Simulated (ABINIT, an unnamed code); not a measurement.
# Converging GW for LiH2N (P-42_1m) in ABINIT, part 2 of 2

Wanted: a converged G0W0 gap of LiH2N (P-42_1m), or an estimate of the limit.

ABINIT 10.8.3; LDA and many-body steps on it, plane waves. Known limits of the many-body steps: not at the basis limit; coarse k mesh.

So far. Step 3 (Screening, 4×4×2 mesh, 22 bands, screening to 62.6 eV): Local fields lower ε∞ by 7 %. On a Γ-centred mesh this coarse the value itself is usually too large, while a short band sum pulls it down. Step 4 (22 bands, 62.6 eV): The gap on the mesh goes from 3.31 eV to 5.69 eV, a correction of +2.39 eV.

### 6. 49 bands, 114.3 eV

This step: G0W0 on LDA, plane waves, norm-conserving pseudopotentials.

run.abi reads:

```
acell 3*1.0 Angstrom
rprim 
  3.549629640000 0.000000000000 0.000000000000
  0.000000000000 3.549629640000 0.000000000000
  0.000000000000 0.000000000000 4.747717750000
ntypat 3
znucl 3 1 7
natom 8
typat 1 1 2 2 2 2 3 3
xred 
  0.500000000000 0.500000000000 0.000000000000
  0.000000000000 0.000000000000 0.000000000000
  0.155680380000 0.655680380000 0.640877360000
  0.344319620000 0.155680380000 0.359122640000
  0.844319620000 0.344319620000 0.640877360000
  0.655680380000 0.844319620000 0.359122640000
  0.000000000000 0.500000000000 0.780522380000
  0.500000000000 0.000000000000 0.219477620000
pp_dirpath "pseudos"
pseudos "Li.upf, H.upf, N.upf"
ecut 36
ngkpt 4 4 2
nshiftk 1
shiftk 0 0 0
kptopt 1
chksymbreak 0
istwfk *1
occopt 1
irdwfk 1
optdriver 4
nband 49
gwcalctyp 0
ecutsigx 36
symsigma 1
nkptgw 1
kptgw 
  0.0000000000 0.0000000000 0.0000000000
bdgw 
  9 12
ecuteps 4.2
irdscr 1
ppmodel 1
indata_prefix "in"
outdata_prefix "out"
tmpdata_prefix "tmp"
```

Started as:

```
$ OMP_NUM_THREADS=1 mpirun -n 4 abinit run.abi > log
```

Log:

```text
.Version 10.8.3 of ABINIT. v10.8.2 released Aug 2026.

 Symmetries : space group P-4 2_1 m (#113); Bravais tP (primitive tetrag.)
[... echo of the input left out ...]
== DATASET  1 ==================================================================
-   mpi_nproc: 4, omp_nthreads: 1 (-1 if OMP is not activated)

--- !DatasetInfo
iteration_state: {dtset: 1, }
dimensions: {natom: 8, nkpt: 12, mband: 49, nsppol: 1, nspinor: 1, nspden: 1, mpw: 4184, }
cutoff_energies: {ecut:  36.0, pawecutdg:  -1.0, }
electrons: {nelect:   2.00000000E+01, charge:   0.00000000E+00, occopt:   1.00000000E+00, tsmear:   1.00000000E-02, }

 SIGMA: Calculation of the GW corrections

 Based on a program developped by R.W. Godby, V. Olevano, G. Onida, and L. Reining.
 Incorporated in ABINIT by V. Olevano, G.-M. Rignanese, and M. Torrent.
.Using double precision arithmetic ; gwpc =  8

[... cell and pseudopotentials left out ...]
--------------------------------------------------------------------------------

 ==== K-mesh for the wavefunctions ====
 Number of points in the irreducible wedge :    12
[... list of points left out ...]
 Together with  8 symmetry operations and time-reversal symmetry
 yields    32 points in the full Brillouin Zone.

 ==== Q-mesh for screening function ====
 Number of points in the irreducible wedge :    12
[... list of points left out ...]
 Together with  8 symmetry operations and time-reversal symmetry
 yields    32 points in the full Brillouin Zone.

 vcoul_init : cutoff-mode = AUXILIARY_FUNCTION
 q-points for optical limit:   1
     1)      0.000010    0.000020    0.000030
 setmesh: FFT mesh size selected  =    40x   40x   50
          total number of points  =        80000

 Number of electrons calculated from density =   20.0000; Expected =   20.0000
[...]
number of k-points in IBZ                          12
 number of q-points in IBZ                          12
 number of symmetry operations                       8
 number of k-points in BZ                           32
 number of q-points in BZ                           32
 number of frequencies for dSigma/dE                 9
 frequency step for dSigma/dE [eV]                0.25
 number of omega for Sigma on real axis              0
 max omega for Sigma on real axis  [eV]           0.00
 zcut for avoiding poles [eV]                     0.10

 EPSILON^-1 parameters (SCR file):
 dimension of the eps^-1 matrix on file            157
 dimension of the eps^-1 matrix used               157
 number of plane-waves for wavefunctions          4173
 number of bands                                    49
 number of q-points in IBZ                          12
 number of frequencies                               2
 number of real frequencies                          1
 number of imag frequencies                          1

 matrix elements of self-energy operator (all in [eV])

 Perturbative Calculation

--- !SelfEnergy_ee
iteration_state: {dtset: 1, }
kpoint     : [   0.000,    0.000,    0.000, ]
spin       : 1
KS_gap     :    3.308
QP_gap     :    5.564
Delta_QP_KS:    2.256
data: !SigmaeeData |
     Band     E0 <VxcDFT>   SigX SigC(E0)      Z dSigC/dE  Sig(E)    E-E0       E
        9  -0.200 -15.852 -20.254   3.422   0.795  -0.258 -16.630  -0.778  -0.978
       10  -0.200 -15.852 -20.254   3.422   0.795  -0.258 -16.630  -0.778  -0.978
       11   3.108 -10.318  -5.653  -2.914   0.844  -0.185  -8.840   1.478   4.586
       12   4.922  -7.800  -3.051  -3.117   0.858  -0.166  -6.400   1.400   6.322

== END DATASET(S) ==============================================================
================================================================================

 -outvars: echo values of variables after computation  --------
           etotal      0.0000000000E+00
            nband          49
             nkpt          12
          spgroup         113
 [... the other variables as echoed above ...]

 Calculation completed.
```

Numbers from this step:

| Property | Result |
| --- | --- |
| G0W0 gap on the points computed | 5.564 eV |
| starting gap on the mesh | 3.308 eV |
| k of the valence top | 0, 0, 0 |
| k of the conduction bottom | 0, 0, 0 |
| Z at the valence top | 0.795 |
| Z at the conduction bottom | 0.844 |
| least direct G0W0 gap on the computed points | 5.564 eV |

Against G0W0 in ABINIT (4×4×2 mesh, 22 bands, screening to 62.6 eV, Godby-Needs plasmon pole), the gap moves by −0.131 eV.

### 7. Screening, 4×4×2 mesh, 107 bands, screening to 176.9 eV

This step: RPA screening on LDA, plane waves, norm-conserving pseudopotentials.

run.abi: that of step 6 with these lines changed.

```diff
@@ -29,15 +29,8 @@
 irdwfk 1
-optdriver 4
-nband 49
-gwcalctyp 0
-ecutsigx 36
-symsigma 1
-nkptgw 1
-kptgw 
-  0.0000000000 0.0000000000 0.0000000000
-bdgw 
-  9 12
-ecuteps 4.2
-irdscr 1
-ppmodel 1
+optdriver 3
+nband 107
+ecuteps 6.5
+inclvkb 2
+awtr 1
+symchi 1
 indata_prefix "in"
```

Log:

```text
.Version 10.8.3 of ABINIT. v10.8.2 released Aug 2026.

 Symmetries : space group P-4 2_1 m (#113); Bravais tP (primitive tetrag.)
[... echo of the input left out ...]
== DATASET  1 ==================================================================
-   mpi_nproc: 4, omp_nthreads: 1 (-1 if OMP is not activated)

--- !DatasetInfo
iteration_state: {dtset: 1, }
dimensions: {natom: 8, nkpt: 12, mband: 107, nsppol: 1, nspinor: 1, nspden: 1, mpw: 4184, }
cutoff_energies: {ecut:  36.0, pawecutdg:  -1.0, }
[...]
--------------------------------------------------------------------------------
[... chi0 elements left out ...]
 For q-point:  0.000010 0.000020 0.000030
  dielectric constant =   2.7836
  dielectric constant without local fields =   3.1219

  Average fulfillment of the sum rule on Im[epsilon] for q-point    1 :     72.73  [%]
[... wings left out ...]
  q-point number  2        q = ( 0.250000, 0.000000, 0.000000) [r.l.u.]
--------------------------------------------------------------------------------
[... chi0 elements left out ...]
  Average fulfillment of the sum rule on Im[epsilon] for q-point    2 :     82.00  [%]

 [... 10 further q-points ...]
```

This step gave:

| Item | Value |
| --- | --- |
| ε∞ with local fields, on this mesh, along the program's q direction | 2.784 |
| the same without local fields | 3.122 |
| plasma frequency | 21.47 eV |
| plane waves in the screening matrix | 311 |

### 8. 107 bands, 176.9 eV

This step: G0W0 on LDA, plane waves, norm-conserving pseudopotentials.

run.abi: that of step 7 with these lines changed.

```diff
@@ -29,8 +29,15 @@
 irdwfk 1
-optdriver 3
+optdriver 4
 nband 107
+gwcalctyp 0
+ecutsigx 36
+symsigma 1
+nkptgw 1
+kptgw 
+  0.0000000000 0.0000000000 0.0000000000
+bdgw 
+  9 12
 ecuteps 6.5
-inclvkb 2
-awtr 1
-symchi 1
+irdscr 1
+ppmodel 1
 indata_prefix "in"
```

Log:

```text
.Version 10.8.3 of ABINIT. v10.8.2 released Aug 2026.

 Symmetries : space group P-4 2_1 m (#113); Bravais tP (primitive tetrag.)
[... echo of the input left out ...]
== DATASET  1 ==================================================================
-   mpi_nproc: 4, omp_nthreads: 1 (-1 if OMP is not activated)

--- !DatasetInfo
iteration_state: {dtset: 1, }
dimensions: {natom: 8, nkpt: 12, mband: 107, nsppol: 1, nspinor: 1, nspden: 1, mpw: 4184, }
cutoff_energies: {ecut:  36.0, pawecutdg:  -1.0, }
[...]
10  -0.200 -15.852 -20.254   3.025   0.790  -0.266 -16.940  -1.087  -1.287
       11   3.108 -10.318  -5.653  -3.122   0.842  -0.188  -9.020   1.298   4.406
       12   4.922  -7.800  -3.051  -3.322   0.856  -0.168  -6.578   1.222   6.144

== END DATASET(S) ==============================================================
================================================================================

 -outvars: echo values of variables after computation  --------
           etotal      0.0000000000E+00
            nband         107
             nkpt          12
          spgroup         113
 [... the other variables as echoed above ...]

 Calculation completed.
```

Numbers from this step:

* G0W0 gap on the points computed: 5.693 eV
* starting gap on the mesh: 3.308 eV
* k of the valence top: 0, 0, 0
* k of the conduction bottom: 0, 0, 0
* least direct G0W0 gap on the computed points: 5.693 eV

Against G0W0 in ABINIT (4×4×2 mesh, 49 bands, screening to 114.3 eV, Godby-Needs plasmon pole), the gap moves by +0.129 eV.

### 9. Side by side

```csv
run,mesh,bands,screening cutoff (eV),DFT gap (eV),gap on the mesh (eV),direct (eV),ε∞ used
"22 bands, 62.6 eV",4×4×2,22,62.6,3.308,5.695,5.695,2.77
"49 bands, 114.3 eV",4×4×2,49,114.3,3.308,5.564,5.564,2.79
"107 bands, 176.9 eV",4×4×2,107,176.9,3.308,5.693,5.693,2.78
```

### 10. Results

```
22 bands, 62.6 eV   : 5.695 eV
49 bands, 114.3 eV  : 5.564 eV
107 bands, 176.9 eV : 5.693 eV
known limits        : not at the basis limit; coarse k mesh
```

**Reading.** From the first rung to the last the gap moves by −0.002 eV. The gap turns back along the series, so no limit is drawn from it. In the G0W0 runs levels were corrected at 1 k point alone, so a gap called «on the mesh» is the least over those, and an edge elsewhere would be missed. The 4×4×2 mesh is coarse for this cell, which bears on the long-range parts of exchange and screening.

[Paths, hosts, dates, memory and timing lines, banners, echoed tables and standing remarks are left out of the program output.]

[Logs are printed without paths, hosts, clocks, repeated set-up lines and the standing remarks that a program may print on its own settings, such as how far it seeks lower states.]

[Runs of the session that timed out or met a known fault of the program may be left out.]

[Hosts, paths, dates, database ids (printed as entryN), source tags and the programs' standing remarks are cut or masked in the printed files.]

[G0W0 gaps are taken among the corrected bands and points alone; a level outside them can change the order at an edge.]

[Where the unnamed code stands beside ABINIT at settings called matched, ABINIT's density can come from a denser mesh and the files from another edition; pairs whose starting gaps differed by over 0.03 eV were left out, so agreement reads better than it is.]
